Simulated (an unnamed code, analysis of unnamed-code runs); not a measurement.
# SrAl2S4 (Cccm): the host for defect calculations, part 2 of 3

Aim: the runs on the perfect crystal SrAl2S4 (Cccm) that a defect calculation needs first.

unnamed code; plane-wave PAW DFT, PBEsol; single point of the host's primitive cell on a dense mesh (the session's first sound run).

So far: The starting structure; Primitive cell on a dense mesh; Self-consistent run.

## Step 4: Defect free supercell relaxed from its symmetric sites

This cell, the one that will hold the defects, is built from the relaxed host. Its coarser k-points can move the atoms a little, so it is relaxed from the symmetric sites, as the reference for the test of stability.

This step: plane-wave PAW DFT, PBEsol; relaxation of the defect-free supercell from its symmetric sites (unnamed code).

pristine.symmetric/input.yaml

```yaml
crystal:
  lattice:
    - [0.0, 10.3668170904, 10.4147745214]
    - [5.9170856315, 0.0, 10.4147745214]
    - [5.9170856315, 10.3668170904, 0.0]
  atoms:
    - { symbol: Sr, position: [0.375, 0.875, 0.125] }
    - { symbol: Sr, position: [0.375, 0.875, 0.625] }
    - { symbol: Sr, position: [0.875, 0.375, 0.125] }
    - { symbol: Sr, position: [0.875, 0.375, 0.625] }
    - { symbol: Sr, position: [0.125, 0.625, 0.375] }
    - { symbol: Sr, position: [0.125, 0.625, 0.875] }
    - { symbol: Sr, position: [0.625, 0.125, 0.375] }
    - { symbol: Sr, position: [0.625, 0.125, 0.875] }
    - { symbol: Al, position: [0.1186093923, 0.8813906077, 0.1198136814] }
    - { symbol: Al, position: [0.1186093923, 0.8813906077, 0.6198136814] }
    - { symbol: Al, position: [0.6186093923, 0.3813906077, 0.1198136814] }
    - { symbol: Al, position: [0.6186093923, 0.3813906077, 0.6198136814] }
    - { symbol: Al, position: [0.3813906077, 0.6186093923, 0.3801863186] }
    - { symbol: Al, position: [0.3813906077, 0.6186093923, 0.8801863186] }
    - { symbol: Al, position: [0.8813906077, 0.1186093923, 0.3801863186] }
    - { symbol: Al, position: [0.8813906077, 0.1186093923, 0.8801863186] }
    - { symbol: Al, position: [0.3698136814, 0.1301863186, 0.3686093923] }
    - { symbol: Al, position: [0.3698136814, 0.1301863186, 0.8686093923] }
    - { symbol: Al, position: [0.8698136814, 0.6301863186, 0.3686093923] }
    - { symbol: Al, position: [0.8698136814, 0.6301863186, 0.8686093923] }
    - { symbol: Al, position: [0.1301863186, 0.3698136814, 0.1313906077] }
    - { symbol: Al, position: [0.1301863186, 0.3698136814, 0.6313906077] }
    - { symbol: Al, position: [0.6301863186, 0.8698136814, 0.1313906077] }
    - { symbol: Al, position: [0.6301863186, 0.8698136814, 0.6313906077] }
    - { symbol: S, position: [0.3236361532, 0.6763638468, 0.0910671662] }
    - { symbol: S, position: [0.3236361532, 0.6763638468, 0.5910671662] }
    - { symbol: S, position: [0.8236361532, 0.1763638468, 0.0910671662] }
    - { symbol: S, position: [0.8236361532, 0.1763638468, 0.5910671662] }
    - { symbol: S, position: [0.1763638468, 0.8236361532, 0.4089328338] }
    - { symbol: S, position: [0.1763638468, 0.8236361532, 0.9089328338] }
    - { symbol: S, position: [0.6763638468, 0.3236361532, 0.4089328338] }
    - { symbol: S, position: [0.6763638468, 0.3236361532, 0.9089328338] }
    - { symbol: S, position: [0.3410671662, 0.1589328338, 0.0736361532] }
    - { symbol: S, position: [0.3410671662, 0.1589328338, 0.5736361532] }
    - { symbol: S, position: [0.8410671662, 0.6589328338, 0.0736361532] }
    - { symbol: S, position: [0.8410671662, 0.6589328338, 0.5736361532] }
    - { symbol: S, position: [0.1589328338, 0.3410671662, 0.4263638468] }
    - { symbol: S, position: [0.1589328338, 0.3410671662, 0.9263638468] }
    - { symbol: S, position: [0.6589328338, 0.8410671662, 0.4263638468] }
    - { symbol: S, position: [0.6589328338, 0.8410671662, 0.9263638468] }
    - { symbol: S, position: [0.4174309579, 0.9174309579, 0.3325690421] }
    - { symbol: S, position: [0.4174309579, 0.9174309579, 0.8325690421] }
    - { symbol: S, position: [0.9174309579, 0.4174309579, 0.3325690421] }
    - { symbol: S, position: [0.9174309579, 0.4174309579, 0.8325690421] }
    - { symbol: S, position: [0.0825690421, 0.0825690421, 0.1674309579] }
    - { symbol: S, position: [0.0825690421, 0.0825690421, 0.6674309579] }
    - { symbol: S, position: [0.5825690421, 0.5825690421, 0.1674309579] }
    - { symbol: S, position: [0.5825690421, 0.5825690421, 0.6674309579] }
    - { symbol: S, position: [0.0825690421, 0.5825690421, 0.1674309579] }
    - { symbol: S, position: [0.0825690421, 0.5825690421, 0.6674309579] }
    - { symbol: S, position: [0.5825690421, 0.0825690421, 0.1674309579] }
    - { symbol: S, position: [0.5825690421, 0.0825690421, 0.6674309579] }
    - { symbol: S, position: [0.4174309579, 0.4174309579, 0.3325690421] }
    - { symbol: S, position: [0.4174309579, 0.4174309579, 0.8325690421] }
    - { symbol: S, position: [0.9174309579, 0.9174309579, 0.3325690421] }
    - { symbol: S, position: [0.9174309579, 0.9174309579, 0.8325690421] }
basis:
  ecutwfc: 280
  xc_grid: 2
hamiltonian:
  xc: pbesol
kpoints:
  mp_grid: { grid: [1, 1, 1] }
scf:
  occupations: { method: fermi_dirac, width: 0.01 }
  max_iter: 80
output:
  forces: true
relax:
  f_tol: 0.01
  max_steps: 60
  escape_saddle: false
checkpoint:
  write: "../pristine.symmetric.run"
  compress: false
  write_wavefunctions: false
  write_every: 100000
```

Run with:

```
> dft run input.yaml --threads 4 --pin off --max-ram 7536MiB --backend cpu --events-out ev --progress --plain --runs-dir out
```

Numbers of over 12 decimals in the logs are rounded to 6 here.

Log:

```text
[... repeated set-up lines and file paths are left out, and long positions are rounded to six places ...]
[...]
Crystal: 56 atoms, lattice volume = 1277.713 Å³
Basis set: ecut = 280 eV, 13585 PW (Γ), exchange–correlation on 162×144×144 points (8 copies of the dense FFT grid, shifted against one another)
Bands: 216, of which v1, the nominal top of the filled ones, is band 160 counted from 1 (159 counted from 0)
Symmetry: 32 space group operations
[...]
k-points: 1
[...]
SCF iter   1: F=—  HF=-64727.652467 eV  |F-HF|=—  |Δ(HF+E_count)|=         —  Δρ=3.72e-3  dr2=2.56e-1  ethr=1.77e-3  ⟨swp⟩=8.0  Hψ=1104  notcnv=0  defer=19
[...]
SCF iter   6: F=-64727.589166 eV  HF=-64727.589166 eV  |F-HF|=4.44e-7  |Δ(HF+E_count)|=   3.49e-6  Δρ=3.15e-6  dr2=1.83e-7  ethr=7.81e-10  ⟨swp⟩=4.0  Hψ=673  notcnv=0
SCF 1 converged in 6 iterations: F = -64727.589166 eV  dr2 = 1.83e-7
[...]
relax step   1: F+E_penalty+E_count = -64727.58916605 eV  Δ(F+E_penalty+E_count) = +0.000e0 eV  max|allowed force component| = 1.403e-2 eV/Å  Δτ_max = 0.0000 Å  (6 SCF iters, dr2 threshold 2.50e-6 eV, accepted)
[...]
iter 1 solved again at ethr=1.76e-8 eV; its pass at ethr=3.10e-3 eV (dr2=5.65e-5 eV) is discarded
[...]
SCF iter   4: F=-64727.589415 eV  HF=-64727.589415 eV  |F-HF|=4.79e-8  |Δ(HF+E_count)|=   1.03e-7  Δρ=1.33e-6  dr2=3.85e-8  ethr=3.13e-11  ⟨swp⟩=4.0  Hψ=678  notcnv=0
SCF 2 converged in 4 iterations: F = -64727.589415 eV  dr2 = 3.85e-8
relax step   2: F+E_penalty+E_count = -64727.58941470 eV  Δ(F+E_penalty+E_count) = -2.486e-4 eV  max|allowed force component| = 5.120e-3 eV/Å  Δτ_max = 0.0015 Å  (4 SCF iters, accepted)
SCF converged after 4 iterations
Free energy (F): -64727.589415 eV
[...]
Internal energy: -64727.589415 eV  (E = F + TS)
E sigma→0 (E₀):  -64727.589415 eV
Fermi energy:    6.345589 eV
[...]
--- Forces (eV/Å), atoms counted from 1 ---
  atom   1  Sr    -0.00000000     0.00000000     0.00000000
  atom   2  Sr    -0.00000000     0.00000000     0.00000000
  atom   3  Sr    -0.00000000     0.00000000     0.00000000
  atom   4  Sr    -0.00000000     0.00000000    -0.00000000
  atom   5  Sr     0.00000000     0.00000000    -0.00000000
  atom   6  Sr    -0.00000000     0.00000000     0.00000000
  atom   7  Sr    -0.00000000     0.00000000     0.00000000
  atom   8  Sr    -0.00000000     0.00000000     0.00000000
  atom   9  Al     0.00102203     0.00511989    -0.00000000
  atom  10  Al     0.00102203     0.00511989    -0.00000000
  atom  11  Al     0.00102203     0.00511989     0.00000000
  atom  12  Al     0.00102203     0.00511989     0.00000000
  atom  13  Al    -0.00102203    -0.00511989    -0.00000000
  atom  14  Al    -0.00102203    -0.00511989     0.00000000
  atom  15  Al    -0.00102203    -0.00511989    -0.00000000
  atom  16  Al    -0.00102203    -0.00511989    -0.00000000
  atom  17  Al    -0.00102203     0.00511989     0.00000000
  atom  18  Al    -0.00102203     0.00511989     0.00000000
  atom  19  Al    -0.00102203     0.00511989     0.00000000
  atom  20  Al    -0.00102203     0.00511989    -0.00000000
  atom  21  Al     0.00102203    -0.00511989     0.00000000
  atom  22  Al     0.00102203    -0.00511989     0.00000000
  atom  23  Al     0.00102203    -0.00511989     0.00000000
  atom  24  Al     0.00102203    -0.00511989    -0.00000000
  atom  25  S      0.00189062    -0.00115469     0.00000000
  atom  26  S      0.00189062    -0.00115469    -0.00000000
  atom  27  S      0.00189062    -0.00115469     0.00000000
  atom  28  S      0.00189062    -0.00115469     0.00000000
  atom  29  S     -0.00189062     0.00115469     0.00000000
  atom  30  S     -0.00189062     0.00115469     0.00000000
  atom  31  S     -0.00189062     0.00115469     0.00000000
  atom  32  S     -0.00189062     0.00115469     0.00000000
  atom  33  S     -0.00189062    -0.00115469     0.00000000
  atom  34  S     -0.00189062    -0.00115469    -0.00000000
  atom  35  S     -0.00189062    -0.00115469    -0.00000000
  atom  36  S     -0.00189062    -0.00115469     0.00000000
  atom  37  S      0.00189062     0.00115469     0.00000000
  atom  38  S      0.00189062     0.00115469    -0.00000000
  atom  39  S      0.00189062     0.00115469    -0.00000000
  atom  40  S      0.00189062     0.00115469    -0.00000000
[...]
atom  45  S     -0.00000000     0.00000000     0.00510805
  atom  46  S      0.00000000    -0.00000000     0.00510805
  atom  47  S      0.00000000    -0.00000000     0.00510805
  atom  48  S     -0.00000000    -0.00000000     0.00510805
  atom  49  S     -0.00000000     0.00000000     0.00510805
  atom  50  S     -0.00000000    -0.00000000     0.00510805
  atom  51  S      0.00000000    -0.00000000     0.00510805
  atom  52  S      0.00000000    -0.00000000     0.00510805
  atom  53  S      0.00000000    -0.00000000    -0.00510805
  atom  54  S     -0.00000000    -0.00000000    -0.00510805
  atom  55  S     -0.00000000     0.00000000    -0.00510805
  atom  56  S      0.00000000    -0.00000000    -0.00510805
  max |Σ_I F_I| component: 6.07e-18 eV/Å
--- Relaxed structure (2 steps of the walk, 2 accepted, 0 SCFs on fresh bases) ---
  F+E_penalty+E_count = -64727.58941470 eV   max|allowed force component| = 5.120e-3 eV/Å
  atoms:
    - { symbol: Sr, position: [0.375, 0.875, 0.125] }
    - { symbol: Sr, position: [0.375, 0.875, 0.625] }
    - { symbol: Sr, position: [0.875, 0.375, 0.125] }
    - { symbol: Sr, position: [0.875, 0.375, 0.625] }
    - { symbol: Sr, position: [0.125, 0.625, 0.375] }
    - { symbol: Sr, position: [0.125, 0.625, 0.875] }
    - { symbol: Sr, position: [0.625, 0.125, 0.375] }
    - { symbol: Sr, position: [0.625, 0.125, 0.875] }
    - { symbol: Al, position: [0.118713, 0.881287, 0.119793] }
    - { symbol: Al, position: [0.118713, 0.881287, 0.619793] }
    - { symbol: Al, position: [0.618713, 0.381287, 0.119793] }
    - { symbol: Al, position: [0.618713, 0.381287, 0.619793] }
    - { symbol: Al, position: [0.381287, 0.618713, 0.380207] }
    - { symbol: Al, position: [0.381287, 0.618713, 0.880207] }
    - { symbol: Al, position: [0.881287, 0.118713, 0.380207] }
    - { symbol: Al, position: [0.881287, 0.118713, 0.880207] }
    - { symbol: Al, position: [0.369793, 0.130207, 0.368713] }
    - { symbol: Al, position: [0.369793, 0.130207, 0.868713] }
    - { symbol: Al, position: [0.869793, 0.630207, 0.368713] }
    - { symbol: Al, position: [0.869793, 0.630207, 0.868713] }
    - { symbol: Al, position: [0.130207, 0.369793, 0.131287] }
    - { symbol: Al, position: [0.130207, 0.369793, 0.631287] }
    - { symbol: Al, position: [0.630207, 0.869793, 0.131287] }
    - { symbol: Al, position: [0.630207, 0.869793, 0.631287] }
    - { symbol: S, position: [0.323749, 0.676251, 0.091088] }
    - { symbol: S, position: [0.323749, 0.676251, 0.591088] }
    - { symbol: S, position: [0.823749, 0.176251, 0.091088] }
    - { symbol: S, position: [0.823749, 0.176251, 0.591088] }
    - { symbol: S, position: [0.176251, 0.823749, 0.408912] }
    - { symbol: S, position: [0.176251, 0.823749, 0.908912] }
    - { symbol: S, position: [0.676251, 0.323749, 0.408912] }
    - { symbol: S, position: [0.676251, 0.323749, 0.908912] }
    - { symbol: S, position: [0.341088, 0.158912, 0.073749] }
    - { symbol: S, position: [0.341088, 0.158912, 0.573749] }
    - { symbol: S, position: [0.841088, 0.658912, 0.073749] }
    - { symbol: S, position: [0.841088, 0.658912, 0.573749] }
    - { symbol: S, position: [0.158912, 0.341088, 0.426251] }
    - { symbol: S, position: [0.158912, 0.341088, 0.926251] }
    - { symbol: S, position: [0.658912, 0.841088, 0.426251] }
    - { symbol: S, position: [0.658912, 0.841088, 0.926251] }
    - { symbol: S, position: [0.417426, 0.917426, 0.332574] }
    - { symbol: S, position: [0.417426, 0.917426, 0.832574] }
    - { symbol: S, position: [0.917426, 0.417426, 0.332574] }
    - { symbol: S, position: [0.917426, 0.417426, 0.832574] }
    - { symbol: S, position: [0.082574, 0.082574, 0.167426] }
    - { symbol: S, position: [0.082574, 0.082574, 0.667426] }
    - { symbol: S, position: [0.582574, 0.582574, 0.167426] }
    - { symbol: S, position: [0.582574, 0.582574, 0.667426] }
    - { symbol: S, position: [0.082574, 0.582574, 0.167426] }
    - { symbol: S, position: [0.082574, 0.582574, 0.667426] }
    - { symbol: S, position: [0.582574, 0.082574, 0.167426] }
    - { symbol: S, position: [0.582574, 0.082574, 0.667426] }
    - { symbol: S, position: [0.417426, 0.417426, 0.332574] }
    - { symbol: S, position: [0.417426, 0.417426, 0.832574] }
    - { symbol: S, position: [0.917426, 0.917426, 0.332574] }
    - { symbol: S, position: [0.917426, 0.917426, 0.832574] }
```

Elapsed: 4 s, on 4 threads of Intel Xeon Platinum 8488C (Sapphire Rapids), shared host; peak memory 1 GiB; 14 s of CPU time.

No atom moved by 0.005 Å in the relaxation.

[end of part 2 of 3]

[Logs are printed without paths, hosts, clocks, repeated set-up lines and the standing remarks that a program may print on its own settings, such as how far it seeks lower states.]

[Hosts, paths, dates, database ids (printed as entryN), source tags and the programs' standing remarks are cut or masked in the printed files.]

[Runs of the host that timed out are not shown.]

[For some hosts the program warned that the k-mesh of the response run may be too coarse for force constants and the static dielectric constant; such warnings are not always shown.]
